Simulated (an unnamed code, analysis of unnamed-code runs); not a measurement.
## Sn_S in monolayer ReS2: energy, spin and levels

We look for the structure, spin, formation energy and gap states of neutral Sn_S in monolayer ReS2. Model: a cell of 48 host atoms with 1 S taken out and 1 Sn put in.

Method: plane-wave PAW DFT, PBE; supercells relaxed in a periodic cell with vacuum, the primitive cell and the final single points with the Coulomb interaction cut along the normal, in the unnamed code.

## 1. The structure

The cell holds 48 atoms: 16 Re, 31 S and 1 Sn. Cell: a = 13.021 Å, b = 12.812 Å, c = 34.000 Å, α = 90.0°, β = 90.0°, γ = 118.8°. It derives from ReS2 (ReS2 monolayer (from P-1)), repeated 2×2×1. Vacuum lies along c. Nearest the centre at fractional (0.646, 0.561, 0.546): Sn44 at 0.00 Å, Re37 at 2.33 Å, Re26 at 2.42 Å, Re40 at 2.43 Å, S47 at 3.12 Å, S43 at 3.14 Å, S41 at 3.24 Å, S45 at 3.29 Å.

As a file:

```xyz
48
Lattice="13.0215 0.0068 0.0000 -6.1862 11.2194 0.0000 0.0000 0.0000 34.0000" Properties=species:S:1:pos:R:3
Re    0.0020   -0.0021   16.9446
Re   -0.2663    4.9216   17.0554
Re    5.0226    2.3972   16.9860
Re    1.2239    2.5258   17.0140
S     3.0653    1.4318   15.8165
S     1.5978    4.4456   15.6462
S     4.6487    0.4773   18.3538
S     1.5216    0.6820   18.5700
S     3.1811    3.4911   18.1835
S    -0.0673    1.6444   15.2506
S    -0.1969    3.2752   18.7494
S    -1.7858    4.2375   15.4300
Re   -3.0910    5.6077   16.9446
Re   -3.3594   10.5313   17.0554
Re    1.9295    8.0069   16.9860
Re   -1.8692    8.1355   17.0140
S    -0.0277    7.0415   15.8165
S    -1.4953   10.0553   15.6462
S     1.5556    6.0870   18.3538
S    -1.5715    6.2918   18.5700
S     0.0881    9.1008   18.1835
S    -3.1604    7.2541   15.2506
S    -3.2900    8.8849   18.7494
S    -4.8789    9.8472   15.4300
Re    6.5128    0.0014   16.9446
Re    6.2444    4.9250   17.0554
Re   11.5333    2.4006   16.9860
Re    7.7346    2.5292   17.0140
S     9.5761    1.4352   15.8165
S     8.1086    4.4490   15.6462
S    11.1594    0.4807   18.3538
S     8.0323    0.6855   18.5700
S     9.6919    3.4945   18.1835
S     6.4434    1.6478   15.2506
S     6.3138    3.2786   18.7494
S     4.7249    4.2409   15.4300
Re    3.4197    5.6111   16.9446
Re    3.1514   10.5347   17.0554
Re    8.4403    8.0103   16.9860
Re    4.6416    8.1389   17.0140
S     6.4830    7.0450   15.8165
S     5.0155   10.0588   15.6462
S     8.0663    6.0904   18.3538
Sn    4.9392    6.2952   18.5700
S     6.5988    9.1043   18.1835
S     3.3503    7.2575   15.2506
S     3.2207    8.8883   18.7494
S     1.6318    9.8506   15.4300
```

The cell's shortest repeat is 12.8 Å.

## 2. The perfect sheet

One layer is cut from the bulk crystal and relaxed, atoms and in-plane cell, with the Coulomb interaction cut along the normal so that the layer doesn't feel its images.

cell/input.yaml

```yaml
crystal:
  lattice:
    - [6.503301, 0.0, 0.0]
    - [-3.092483, 5.602696, 0.0]
    - [0.0, 0.0, 27.474152]
  atoms:
    - { symbol: Re, position: [0.0, 0.0, 0.4982485] }
    - { symbol: Re, position: [0.375957, 0.8767373, 0.5017269] }
    - { symbol: Re, position: [0.9747535, 0.4268633, 0.4995333] }
    - { symbol: Re, position: [0.4012023, 0.4498683, 0.5004403] }
    - { symbol: S, position: [0.5923179, 0.2553675, 0.456875] }
    - { symbol: S, position: [0.6208285, 0.7909729, 0.4508607] }
    - { symbol: S, position: [0.7550641, 0.0857218, 0.5491285] }
    - { symbol: S, position: [0.291657, 0.120858, 0.5566889] }
    - { symbol: S, position: [0.7836173, 0.6213516, 0.5431039] }
    - { symbol: S, position: [0.1274601, 0.2916393, 0.4367742] }
    - { symbol: S, position: [0.2484437, 0.5851185, 0.5632258] }
    - { symbol: S, position: [0.0842409, 0.7559072, 0.4433164] }
  periodic: [true, true, false]
basis:
  ecutwfc: 420
  xc_grid: 2
hamiltonian:
  xc: pbe
  pseudopotentials: { kind: paw, paw: { folder: soft_1 } }
kpoints:
  mp_grid: { grid: [6, 6, 1] }
scf:
  occupations: { method: fermi_dirac, width: 0.02 }
  max_iter: 80
relax:
  f_tol: 0.005
  max_steps: 60
  cell: {}
output:
  forces: true
checkpoint:
  write: "../cell.run"
  compress: false
  write_wavefunctions: false
  write_every: 100000
```

Started as:

```console
> dft run input.yaml --threads 32 --pin off --max-ram 84787MiB --backend cuda --events-out ev --progress --plain --runs-dir out --max-vram 78GiB
```

Numbers of over 12 decimals in the logs are rounded to 6 here.

What it wrote:

```text
Warning: crystal.periodic: the lattice vector that does not repeat stood 0.000° off the slab's normal, 27.474 Å along it as the deck builds it. The run solves the slab on a vector along the normal, 30 [...]
crystal.periodic: the lattice vector that does not repeat stood 0.000° off the slab's normal, 27.474 Å along it as the deck builds it. The run solves the slab on a vector along the normal, 30.748 Å lo [...]
Engine: dft, aarch64-unknown-linux-gnu
[...]
Pseudopotential: Re, paw, valence charge 15, recommended cutoff 420 eV (normal), soft_1/Re.paw
Pseudopotential: S, paw, valence charge 6, recommended cutoff 420 eV (normal), soft_1/S.paw
Functional definition: PBE
[...]
SCF 1 converged in 12 iterations: F = -50700.661287 eV  dr2 = 3.32e-8
[...]
SCF 2 converged in 7 iterations: F = -50700.670027 eV  dr2 = 7.74e-7
[...]
SCF 6 converged in 8 iterations: F = -50700.673125 eV  dr2 = 1.44e-11
[...]
SCF converged after 8 iterations
[...]
--- 2D stress c σ (N/m, compression-positive) ---
[...]
P = ½ c Tr σ = -0.0013 N/m
--- Band table (eV; the first three rows and the last of 20) ---
[...]
--- Relaxed structure (5 steps of the walk, 5 accepted, 1 SCFs on fresh bases) ---
[...]
```

Elapsed: 6.4 s, on 1 × NVIDIA GB200 with 32 threads of Arm Neoverse V2, shared host; peak memory 1.3 GiB.

The in-plane vectors went from 6.503 and 6.400 Å, as in the bulk, to 6.511 and 6.406 Å; the layer is 3.50 Å thick between its outer atoms.

## 3. Does the sheet stay flat and symmetric?

The defect-free supercell is relaxed from atoms displaced by 0.08 Å at random. A buckling or a charge-density wave of the sheet itself would otherwise be counted to the defect.

pristine.relax/input.yaml

```yaml
crystal:
  lattice:
    - [13.0214917033, 0.0068413941, 0.0]
    - [-6.1861524594, 11.2194263267, 0.0]
    - [0.0, 0.0, 15.0]
  atoms:
    - { symbol: Re, position: [6.93662e-05, -0.0001832564, 0.4963077326] }
    - { symbol: Re, position: [0.1878924557, 0.4385503642, 0.5036922304] }
    - { symbol: Re, position: [0.4870800446, 0.2133652391, 0.4990680164] }
    - { symbol: Re, position: [0.2008817001, 0.2250018211, 0.5009319516] }
[... 38 atom lines left out ...]
    - { symbol: S, position: [0.8771023596, 0.5423136318, 0.5902524244] }
    - { symbol: S, position: [0.6456876487, 0.5607022565, 0.6046643786] }
    - { symbol: S, position: [0.8920129703, 0.8109280433, 0.5789009424] }
    - { symbol: S, position: [0.5644384197, 0.6465237283, 0.383370323] }
    - { symbol: S, position: [0.6235234084, 0.7918433616, 0.616629677] }
    - { symbol: S, position: [0.5422741283, 0.877664817, 0.3953356639] }
basis:
  ecutwfc: 420
  xc_grid: 2
hamiltonian:
  xc: pbe
  pseudopotentials: { kind: paw, paw: { folder: soft_1 } }
kpoints:
  mp_grid: { grid: [2, 2, 1] }
scf:
  occupations: { method: fermi_dirac, width: 0.01 }
  max_iter: 80
output:
  forces: true
relax:
  f_tol: 0.015
  max_steps: 100
  random_displacement: { amplitude: 0.08, seed: 7035 }
```

What it wrote:

```text
[...]
Crystal: 48 atoms, lattice volume = 2192.040 Å³
Basis set: ecut = 420 eV, 42783 PW (Γ), exchange–correlation on 180×180×216 points (8 copies of the dense FFT grid, shifted against one another)
Bands: 264, of which v1, the nominal top of the filled ones, is band 216 counted from 1 (215 counted from 0)
[...]
k-points: 4
[...]
SCF iter   9: F=-202801.557130 eV  HF=-202801.557126 eV  |F-HF|=3.46e-6  |Δ(HF+E_count)|=   5.56e-6  Δρ=3.08e-5  dr2=2.02e-5  ethr=2.31e-8  ⟨swp⟩=3.0  Hψ=3424  notcnv=0
SCF 2 converged in 9 iterations: F = -202801.557130 eV  dr2 = 2.02e-5
[...]
SCF 5 converged in 3 iterations: F = -202802.690055 eV  dr2 = 6.59e-8
relax step   5: F+E_penalty+E_count = -202802.69005509 eV  Δ(F+E_penalty+E_count) = -1.499e-8 eV  max|allowed force component| = 1.369e-2 eV/Å  Δτ_max = 0.0000 Å  (3 SCF iters, accepted)
SCF converged after 3 iterations
[...]
--- Relaxed structure (5 steps of the walk, 5 accepted, 0 SCFs on fresh bases) ---
[...]
```

It took 4.5 s on 1 × NVIDIA GB200 with 32 threads; peak memory 1.4 GiB.

At a 2×2×1 Γ-centred mesh the symmetric supercell lies within 1 meV an atom of the primitive cell's dense mesh.

It returns to the energy of the symmetric cell, so the symmetric sheet is kept as the host.

## 4. Band edges against the vacuum level

With the interaction cut along the normal, the potential far from the sheet is the zero of energy, so band edges and defect states of different cells share one scale, as long as a cell has no dipole along the normal.

host/input.yaml

```yaml
crystal:
  lattice:
    - [6.5107458517, 0.0034206971, 0.0]
    - [-3.0930762297, 5.6097131633, 0.0]
    - [0.0, 0.0, 34.0]
  atoms:
    - { symbol: Re, position: [0.0001387325, -0.0003665129, 0.4983710585] }
    - { symbol: Re, position: [0.3757849115, 0.8771007284, 0.5016289252] }
    - { symbol: Re, position: [0.9741600893, 0.4267304782, 0.4995888308] }
    - { symbol: Re, position: [0.4017634003, 0.4500036422, 0.5004111551] }
    - { symbol: S, position: [0.5918979795, 0.2548782895, 0.4651908296] }
    - { symbol: S, position: [0.621719317, 0.7921073975, 0.4601828233] }
    - { symbol: S, position: [0.7542047192, 0.0846272637, 0.539817246] }
    - { symbol: S, position: [0.2913752974, 0.1214045131, 0.5461754611] }
    - { symbol: S, position: [0.7840259406, 0.6218560865, 0.5348092393] }
    - { symbol: S, position: [0.1288768394, 0.2930474567, 0.4485457307] }
    - { symbol: S, position: [0.2470468167, 0.5836867232, 0.5514542693] }
    - { symbol: S, position: [0.0845482567, 0.7553296339, 0.4538245576] }
  periodic: [true, true, false]
basis:
  ecutwfc: 420
  xc_grid: 2
hamiltonian:
  xc: pbe
  pseudopotentials: { kind: paw, paw: { folder: soft_1 } }
kpoints:
  mp_grid: { grid: [4, 4, 1] }
  band_path: { path: [VBM, CBM], npoints: 1 }
scf:
  occupations: { method: fixed }
  max_iter: 80
output:
  forces: true
  eigenvalues: true
  write_potential: true
  volumetric_format: npy
```

What it wrote:

```text
Warning: the atoms were moved onto the symmetric positions of the space group found under crystal.symmetry.tolerance 1.0e-5 (fractional; no operation is sought that the atoms, as they stand in a round [...]
[...]
Crystal: 12 atoms, lattice volume = 1242.156 Å³
Basis set: ecut = 420 eV, 24197 PW (Γ), exchange–correlation on 90×90×480 points (8 copies of the dense FFT grid, shifted against one another)
Bands: 66, of which v1, the nominal top of the filled ones, is band 54 counted from 1 (53 counted from 0)
[...]
k-points: 10 of 16
[...]
SCF iter   2: F=—  HF=-50700.853719 eV  |F-HF|=—  |Δ(HF+E_count)|=    1.15e0  Δρ=8.80e-3  dr2=1.29e0  ethr=3.10e-3  ⟨swp⟩=4.3  Hψ=1650  notcnv=0  defer=91
[...]
SCF iter  10: F=—  HF=-50700.672534 eV  |F-HF|=—  |Δ(HF+E_count)|=   6.04e-7  Δρ=3.83e-6  dr2=2.76e-7  ethr=1.62e-9  ⟨swp⟩=3.5  Hψ=1598  notcnv=0  defer=97
SCF iter  11: F=-50700.672534 eV  HF=-50700.672534 eV  |F-HF|=1.27e-8  |Δ(HF+E_count)|=   9.59e-9  Δρ=1.30e-6  dr2=3.35e-8  ethr=9.26e-11  ⟨swp⟩=37.1  Hψ=9364  notcnv=0
SCF 1 converged in 11 iterations: F = -50700.672534 eV  dr2 = 3.35e-8
[...]
SCF converged after 11 iterations
Free energy (F): -50700.672534 eV
[...]
Fermi energy:    -5.818453 eV
[...]
--- Forces (eV/Å), atoms counted from 1 ---
[...]
--- Band table (eV; the first three rows and the last of 10) ---
[...]
```

Elapsed: 4.1 s, on 1 × NVIDIA GB200 with 32 threads; peak memory 1.8 GiB.

No search for the edges ended, so they are those of this mesh alone, and the true gap can be smaller. The valence top lies 5.82 eV and the conduction bottom 4.39 eV below the vacuum level: a gap of 1.43 eV.

(Continued in part 2 of 2.)

[Logs are printed without paths, hosts, clocks, repeated set-up lines and the standing remarks that a program may print on its own settings, such as how far it seeks lower states.]

[Hosts, paths, dates, database ids (printed as entryN), source tags and the programs' standing remarks are cut or masked in the printed files.]

[Maps of the electrostatic potential energy from the unnamed code leave out the sawtooth potential of an applied field or a dipole correction, so their vacuum need not be flat.]
